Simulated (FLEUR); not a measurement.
## Magnetic state of CeCoSi from several starts

Does CeCoSi prefer parallel or opposed moments?

Method: PBE with U = 6 eV on Ce f; all-electron FLAPW, Dirac cores, scalar-relativistic bands, in FLEUR MaX-R8.1.

## 1. Set-up

It takes space group P4/nmm (No. 129, tetragonal). The conventional cell has a = 4.024 Å, b = 4.024 Å, c = 6.843 Å, α = 90.00°, β = 90.00°, γ = 90.00°. Nearest to Ce lie 4 Co at 2.96 Å and 6 Si at 3.02 to 3.52 Å. Co has 4 Si at 2.32 Å and 4 Co at 2.85 Å and 4 Ce at 2.96 Å nearest. Nearest to Si lie 4 Co at 2.32 Å and 6 Ce at 3.02 to 3.52 Å. Farther neighbours are not listed.

Coordinates:

```cif
data_structure
_symmetry_space_group_name_H-M 'P4/nmm:1'
_symmetry_Int_Tables_number 129
_cell_length_a 4.0243
_cell_length_b 4.0243
_cell_length_c 6.8434
_cell_angle_alpha 90.000
_cell_angle_beta 90.000
_cell_angle_gamma 90.000
_cell_volume 110.83
loop_
_atom_site_label
_atom_site_type_symbol
_atom_site_symmetry_multiplicity
_atom_site_Wyckoff_symbol
_atom_site_fract_x
_atom_site_fract_y
_atom_site_fract_z
_atom_site_occupancy
Ce1 Ce 2 c 0.00000 0.50000 0.31677 1
Co1 Co 2 a 0.00000 0.00000 0.00000 1
Si1 Si 2 c 0.00000 0.50000 0.83063 1
```

The cell comes from a database of computed structures and need not be the stable phase.

## 2. Order 1, typed as ferro ++++

The parallel start comes first: it shows whether parallel moments hold. A Hubbard U acts on the open shell, since semilocal functionals spread its electrons too much.

The file n_mmp_mat seeds the f occupations with whole cubic orbitals by Hund's first rule, so that the U acts from the first pass. inpgen writes inp.xml from crystal.txt; cutoffs, mixing, functional, smearing and local orbitals are then set in the file. The k list default-1 (kpts.xml, not shown) is a Γ-centred 10×10×6 mesh; where the ranks do not divide the number of points, some are split in two of half the weight.

The input, inp.xml:

```
<?xml version="1.0" encoding="UTF-8" standalone="no"?>
<fleurInput fleurInputVersion="0.39">
   <comment>
      CeCoSi
   </comment>
   <calculationSetup>
      <cutoffs Kmax="4.4" Gmax="13.2" GmaxXC="13.2" numbands="0"/>
      <scfLoop itmax="120" minDistance="0.0001" maxIterBroyd="15" imix="Anderson" alpha="0.05" precondParam="0.0" spinf="2.0" sdNocoIR="T"/>
      <coreElectrons ctail="T" frcor="F" kcrel="0" coretail_lmax="0"/>
      <xcFunctional name="pbe" relativisticCorrections="F"/>
      <magnetism jspins="2"/>
      <soc l_soc="F" theta="0.0" phi="0.0" spav="F"/>
      <expertModes spex="0" secvar="F"/>
      <geometryOptimization l_f="F" forcealpha="1.0" forcemix="BFGS" epsdisp="0.00001" epsforce="0.00001"/>
      <ldaU l_linMix="F" mixParam="0.05" spinf="1.0"/>
   </calculationSetup>
   <cell>
      <bzIntegration valenceElectrons="66.0" mode="hist" fermiSmearingEnergy="0.00367493">
         <kPointListSelection listName="default-1"/>
         <xi:include xmlns:xi="http://www.w3.org/2001/XInclude" href="kpts.xml"> </xi:include>
      </bzIntegration>
      <xi:include xmlns:xi="http://www.w3.org/2001/XInclude" href="sym.xml"> </xi:include>
      <bulkLattice scale="1.0">
         <bravaisMatrix>
            <row-1>    7.6048860703542154     0.0000000000000000     0.0000000000000000</row-1>
            <row-2>    0.0000000000000000     7.6048860703542154     0.0000000000000000</row-2>
            <row-3>    0.0000000000000000     0.0000000000000000    12.9322113441523481</row-3>
         </bravaisMatrix>
      </bulkLattice>
   </cell>
   <atomSpecies>
      <species name="Cerium (Ce1.000" element="Ce" atomicNumber="58">
         <mtSphere radius="2.8" gridPoints="925" logIncrement="0.014"/>
         <atomicCutoffs lmax="10" lnonsphr="8"/>
         <electronConfig flipSpins="F">
            <coreConfig>(1s1/2) (2s1/2) (2p1/2) (2p3/2) (3s1/2) (3p1/2) (3p3/2) (4s1/2) (3d3/2) (3d5/2) (4p1/2) (4p3/2) (4d3/2) (4d5/2)</coreConfig>
            <valenceConfig>(5s1/2) (5p1/2) (5p3/2) (6s1/2) (5d3/2) (5d5/2) (4f5/2) (4f7/2)</valenceConfig>
            <stateOccupation state="(5d3/2)" spinUp="0.2" spinDown="0.2"/>
            <stateOccupation state="(5d5/2)" spinUp="0.3" spinDown="0.3"/>
            <stateOccupation state="(4f5/2)" spinUp="0.4285714285714" spinDown="0.0"/>
            <stateOccupation state="(4f7/2)" spinUp="0.5714285714286" spinDown="0.0"/>
         </electronConfig>
         <energyParameters s="6" p="6" d="5" f="4"/>
         <ldaU l="3" U="6.0" J="0.0" l_amf="F"/>
         <lo type="SCLO" l="0" n="5" eDeriv="0"/>
         <lo type="SCLO" l="1" n="5" eDeriv="0"/>
      </species>
      <species name="Cobalt (Co2.001" element="Co" atomicNumber="27">
         <mtSphere radius="2.59" gridPoints="857" logIncrement="0.014"/>
         <atomicCutoffs lmax="10" lnonsphr="8"/>
         <electronConfig flipSpins="F">
            <coreConfig>(1s1/2) (2s1/2) (2p1/2) (2p3/2)</coreConfig>
            <valenceConfig>(3s1/2) (3p1/2) (3p3/2) (4s1/2) (3d3/2) (3d5/2)</valenceConfig>
            <stateOccupation state="(3d3/2)" spinUp="1.5005" spinDown="1.2995"/>
            <stateOccupation state="(3d5/2)" spinUp="3.0" spinDown="1.2"/>
         </electronConfig>
         <energyParameters s="4" p="4" d="3" f="4"/>
         <lo type="SCLO" l="0" n="3" eDeriv="0"/>
         <lo type="SCLO" l="1" n="3" eDeriv="0"/>
      </species>
      <species name="Silicon (Si)" element="Si" atomicNumber="14">
         <mtSphere radius="1.69" gridPoints="559" logIncrement="0.02"/>
         <atomicCutoffs lmax="6" lnonsphr="4"/>
         <electronConfig flipSpins="F">
            <coreConfig>(1s1/2) (2s1/2) (2p1/2) (2p3/2)</coreConfig>
            <valenceConfig>(3s1/2) (3p1/2) (3p3/2)</valenceConfig>
            <stateOccupation state="(3p1/2)" spinUp="0.333333" spinDown="0.333333"/>
            <stateOccupation state="(3p3/2)" spinUp="0.666667" spinDown="0.666667"/>
         </electronConfig>
         <energyParameters s="3" p="3" d="3" f="4"/>
      </species>
   </atomSpecies>
   <atomGroups>
      <atomGroup species="Cerium (Ce1.000">
         <relPos label="                   1">-1.000/4.000 1.000/4.000 .3167680400</relPos>
         <relPos label="                   2">1.000/4.000 -1.000/4.000 -.3167680400</relPos>
         <force calculate="T" relaxXYZ="TTT"/>
      </atomGroup>
      <atomGroup species="Cobalt (Co2.001">
         <relPos label="                   3">-1.000/4.000 -1.000/4.000 .0000000000</relPos>
         <relPos label="                   4">1.000/4.000 1.000/4.000 .0000000000</relPos>
         <force calculate="T" relaxXYZ="TTT"/>
      </atomGroup>
      <atomGroup species="Silicon (Si)">
         <relPos label="                   5">-1.000/4.000 1.000/4.000 -.1693653100</relPos>
         <relPos label="                   6">1.000/4.000 -1.000/4.000 .1693653100</relPos>
         <force calculate="T" relaxXYZ="TTT"/>
      </atomGroup>
   </atomGroups>
   <output dos="F" band="F" slice="F">
      <bandDOS minEnergy="-.5*Htr" maxEnergy="0.5*Htr" sigma="0.015" storeEVData="T"/>
      <plotting iplot="0" polar="F">
         <plot TwoD="T" vec1="  1.0  0.0  0.0" vec2="  0.0  1.0  0.0" vec3="  0.0  0.0  1.0" zero="  0.0  0.0  0.0" file="plot"/>
      </plotting>
      <moessbauerParams electricFieldGradient="F" isomerShift="F" coreHyperfine="F" valenceHyperfine="F"/>
   </output>
</fleurInput>
```

The input, crystal.txt:

```
CeCoSi
&input film=F cartesian=F /
4.02433240000  0.00000000000  0.00000000000
0.00000000000  4.02433240000  0.00000000000
0.00000000000  0.00000000000  6.84343153000
1.8897261246
1.0 1.0 1.0

6
58 0.00000000000  0.50000000000  0.31676804000 : 1.000
58 0.50000000000  0.00000000000  0.68323196000 : 1.000
27 0.00000000000  0.00000000000  0.00000000000 : 2.001
27 0.50000000000  0.50000000000  0.00000000000 : 2.001
14 0.00000000000  0.50000000000  0.83063469000
14 0.50000000000  0.00000000000  0.16936531000

&kpt div1=10 div2=10 div3=6 gamma=T /
```

Started as:

```
$ OMP_NUM_THREADS=1 inpgen -f crystal.txt > inpgen.log  # inp.xml is then edited as shown
$ OMP_NUM_THREADS=1 mpirun -n 4 fleur_MPI > fleur.log
```

The program printed:

```text
Welcome to FLEUR        (www.flapw.de)
      MaX-Release 8.1          (www.max-centre.eu)

 ========== k-point set info ==========
 Selected k-point list: default-1
 k-point list type: mesh
 10 x 10 x 6
 Number of k points: 84

 ------------Calculation Setup---------------------------
 Number of MPI-tasks      :            4
 Number of PE/node        :            4
 Number of OMP-threads    :            1
 k-points in parallel     :            4
 pe's per k-point         :            1
 No of k-point loops      :           21
 Eigenvalue solver        :       lapack
 Number of basis functions:         1126
 Approximate size of matrices (H+S) per k-point:         0.019 GB
 --------------------------------------------------------
 Iteration:     1   Distance:      28.53903889 me/bohr^3
 Iteration:     2   Distance:      23.42049982 me/bohr^3
 Iteration:     3   Distance:      21.81443833 me/bohr^3
 Iteration:     4   Distance:      17.58222610 me/bohr^3
 Iteration:     5   Distance:      16.34211811 me/bohr^3
 Iteration:     6   Distance:       8.14276806 me/bohr^3
 Iteration:     7   Distance:      16.38413108 me/bohr^3
 Iteration:     8   Distance:       4.81041630 me/bohr^3
 Iteration:     9   Distance:       6.25260343 me/bohr^3
 Iteration:    10   Distance:       3.47023637 me/bohr^3
[... 13 iterations left out ...]
 Iteration:    24   Distance:       0.01267090 me/bohr^3
 Iteration:    25   Distance:       0.00594437 me/bohr^3
 Iteration:    26   Distance:       0.00193606 me/bohr^3
 Iteration:    27   Distance:       0.00231811 me/bohr^3
 Iteration:    28   Distance:       0.00028666 me/bohr^3
 Iteration:    29   Distance:       0.00020419 me/bohr^3
 Iteration:    30   Distance:       0.00020911 me/bohr^3
 Iteration:    31   Distance:       0.00020652 me/bohr^3
 Iteration:    32   Distance:       0.00014289 me/bohr^3
 Iteration:    33   Distance:       0.00008206 me/bohr^3

 ********************************************************************
 Run finished successfully
 Stop message:
   all done
 ********************************************************************

--- out.xml (last complete iteration) ---
<iteration numberForCurrentRun="   33" overallNumber="   33">
         [... left out ...]
         <bandgap value="0.0037721759" units="eV"/>
         <sumValenceSingleParticleEnergies value="-28.0921529126" units="Htr"/>
         <FermiEnergy value="0.4171901419" units="Htr"/>
         <valenceDensity>
            <mtCharges spin="1">
               <mtCharge atomType="1" total="5.4229097" s="1.0472118" p="2.8610754" d="0.5018114" f="1.0088119"/>
               <mtCharge atomType="2" total="8.7705499" s="1.3152452" p="3.3793021" d="4.0452613" f="0.0240147"/>
               <mtCharge atomType="3" total="0.5292008" s="0.2421623" p="0.2638206" d="0.0217128" f="0.0013187"/>
            </mtCharges>
            <mtCharges spin="2">
               <mtCharge atomType="1" total="4.4190555" s="1.0454058" p="2.8546580" d="0.4727061" f="0.0422629"/>
               <mtCharge atomType="2" total="8.4130810" s="1.3082124" p="3.3881176" d="3.6865343" f="0.0236740"/>
               <mtCharge atomType="3" total="0.5363010" s="0.2437796" p="0.2681368" d="0.0228856" f="0.0013312"/>
            </mtCharges>
            <spinDependentCharge spin="1" total="34.3721217" interstitial="4.9268010" mtSpheres="29.4453207"/>
            <spinDependentCharge spin="2" total="31.6278783" interstitial="4.8910033" mtSpheres="26.7368750"/>
            <totalCharge value="66.0000000000"/>
         </valenceDensity>
         [... left out ...]
         <allElectronCharges>
            <spinDependentCharge spin="1" total="100.3721217" interstitial="4.9432639" mtSpheres="95.4288578"/>
            <spinDependentCharge spin="2" total="97.6278782" interstitial="4.9074806" mtSpheres="92.7203976"/>
            <totalCharge value="197.9999999436"/>
         </allElectronCharges>
         <magneticMomentsInMTSpheres units="muBohr">
            <globalMagMoment atomType="1" vec="0.00000   0.00000   1.00386"/>
            <localMagMoment atomType="1" vec="0.00000   0.00000   1.00386"/>
            <globalMagMoment atomType="2" vec="0.00000   0.00000   0.35747"/>
            <localMagMoment atomType="2" vec="0.00000   0.00000   0.35747"/>
            <globalMagMoment atomType="3" vec="0.00000   0.00000  -0.00709"/>
            <localMagMoment atomType="3" vec="0.00000   0.00000  -0.00709"/>
         </magneticMomentsInMTSpheres>
         <moessbauerParams unitsHFF="kG" unitsIS="e/bohr^3" unitsEFG="Htr/bohr^2">
         </moessbauerParams>
         <totalEnergy value="   -21097.8521611866" units="Htr">
            <sumOfEigenvalues value="   -12840.3285857813">
               <coreElectrons value="-12812.2364328687"/>
               <valenceElectrons value="-28.0921529126"/>
            </sumOfEigenvalues>
            <densityCoulombPotentialIntegral value="-34515.0459252417"/>
            <densityEffectivePotentialIntegral value="-35273.8035944935"/>
            <chargeDenXCDenIntegral value="-582.0727415937"/>
            <FockExchangeEnergyValence value="0.0000000000"/>
            <FockExchangeEnergyCore value="0.0000000000"/>
            <atomTypeDependentContributions atomType="1">
               <electronNucleiInteractionDifferentMTs value="21567.7804508666"/>
               <MadelungTerm value="-64.3378885354"/>
            </atomTypeDependentContributions>
            <atomTypeDependentContributions atomType="2">
               <electronNucleiInteractionDifferentMTs value="3350.2010121099"/>
               <MadelungTerm value="-8.6801433438"/>
            </atomTypeDependentContributions>
            <atomTypeDependentContributions atomType="3">
               <electronNucleiInteractionDifferentMTs value="676.5854271027"/>
               <MadelungTerm value="-24.3548555012"/>
            </atomTypeDependentContributions>
            <dftUCorrection value="-0.2083117754"/>
            <tkbTimesEntropy value="0.0041818749"/>
            <freeEnergy value="-21097.8563430615"/>
            <extrapolationTo0K value="-21097.8542521240"/>
         </totalEnergy>
         <ldaUDensityMatrix>
            <densityMatrixFor spin="1" atomType="1" uIndex="1" l="3" U="6.00000000" J="0.00000000">
               (+0.00569,+0.00000) (+0.00000,+0.00000) (+0.00000,+0.00000) (+0.00000,+0.00000) (-0.00045,+0.00000) (+0.00000,+0.00000) (+0.00000,+0.00000)
               (+0.00000,+0.00000) (+0.48883,+0.00000) (+0.00000,+0.00000) (+0.00000,+0.00000) (+0.00000,+0.00000) (-0.48290,+0.00000) (+0.00000,+0.00000)
               (+0.00000,+0.00000) (+0.00000,+0.00000) (+0.00623,+0.00000) (+0.00000,+0.00000) (+0.00000,+0.00000) (+0.00000,+0.00000) (-0.00045,+0.00000)
               (+0.00000,+0.00000) (+0.00000,+0.00000) (+0.00000,+0.00000) (+0.00732,+0.00000) (+0.00000,+0.00000) (+0.00000,+0.00000) (+0.00000,+0.00000)
               (-0.00045,+0.00000) (+0.00000,+0.00000) (+0.00000,+0.00000) (+0.00000,+0.00000) (+0.00623,+0.00000) (+0.00000,+0.00000) (+0.00000,+0.00000)
               (+0.00000,+0.00000) (-0.48290,+0.00000) (+0.00000,+0.00000) (+0.00000,+0.00000) (+0.00000,+0.00000) (+0.48883,+0.00000) (+0.00000,+0.00000)
               (+0.00000,+0.00000) (+0.00000,+0.00000) (-0.00045,+0.00000) (+0.00000,+0.00000) (+0.00000,+0.00000) (+0.00000,+0.00000) (+0.00569,+0.00000)
            </densityMatrixFor>
            <densityMatrixFor spin="2" atomType="1" uIndex="1" l="3" U="6.00000000" J="0.00000000">
               (+0.00557,+0.00000) (+0.00000,+0.00000) (+0.00000,+0.00000) (+0.00000,+0.00000) (-0.00043,+0.00000) (+0.00000,+0.00000) (+0.00000,+0.00000)
               (+0.00000,+0.00000) (+0.00587,+0.00000) (+0.00000,+0.00000) (+0.00000,+0.00000) (+0.00000,+0.00000) (-0.00028,+0.00000) (+0.00000,+0.00000)
               (+0.00000,+0.00000) (+0.00000,+0.00000) (+0.00617,+0.00000) (+0.00000,+0.00000) (+0.00000,+0.00000) (+0.00000,+0.00000) (-0.00043,+0.00000)
               (+0.00000,+0.00000) (+0.00000,+0.00000) (+0.00000,+0.00000) (+0.00706,+0.00000) (+0.00000,+0.00000) (+0.00000,+0.00000) (+0.00000,+0.00000)
               (-0.00043,+0.00000) (+0.00000,+0.00000) (+0.00000,+0.00000) (+0.00000,+0.00000) (+0.00617,+0.00000) (+0.00000,+0.00000) (+0.00000,+0.00000)
               (+0.00000,+0.00000) (-0.00028,+0.00000) (+0.00000,+0.00000) (+0.00000,+0.00000) (+0.00000,+0.00000) (+0.00587,+0.00000) (+0.00000,+0.00000)
               (+0.00000,+0.00000) (+0.00000,+0.00000) (-0.00043,+0.00000) (+0.00000,+0.00000) (+0.00000,+0.00000) (+0.00000,+0.00000) (+0.00557,+0.00000)
            </densityMatrixFor>
         </ldaUDensityMatrix>
         <ldaUDensityMatrixConvergence>
            <distance spin="1" distance="0.000000"/>
            <distance spin="2" distance="0.000000"/>
         </ldaUDensityMatrixConvergence>
         <densityConvergence units="me/bohr^3">
            <chargeDensity spin="1" distance="0.0000698980"/>
            <chargeDensity spin="2" distance="0.0000221411"/>
            <overallChargeDensity distance="0.0000820560"/>
            <spinDensity distance="0.0000633936"/>
         </densityConvergence>
      </iteration>
```

It took 11 min on 4 MPI ranks of Arm Neoverse V2, shared host; peak memory 0.57 GiB.

Spin moment in the muffin-tin sphere by atom:

| atom | spin moment in the muffin-tin sphere (μB) |
| --- | --- |
| Ce1 | 1.00 |
| Ce2 | 1.00 |
| Co3 | 0.36 |
| Co4 | 0.36 |
| Si5 | -0.01 |
| Si6 | -0.01 |

This step gave:

```
free energy                                                       : -574101.9179 eV
program's band gap on this mesh (in a metal only a level spacing) : 0.003772 eV
magnetization                                                     : 2.744 μB
final state                                                       : ferromagnetic
```

After 33 cycles the largest moment stands at 1.00 μB.

[end of part 1 of 3]

[Logs and program files are shortened in this print: banners, set-up blocks, solver, clock and traceback lines can be left out without a mark of their own.]

[Logs are printed without paths, hosts, clocks, repeated set-up lines and the standing remarks that a program may print on its own settings, such as how far it seeks lower states.]

[Hosts, paths, dates, database ids (printed as entryN), source tags and the programs' standing remarks are cut or masked in the printed files.]

[Where a cell is said to come from a database of computed structures, the database is the Materials Project.]
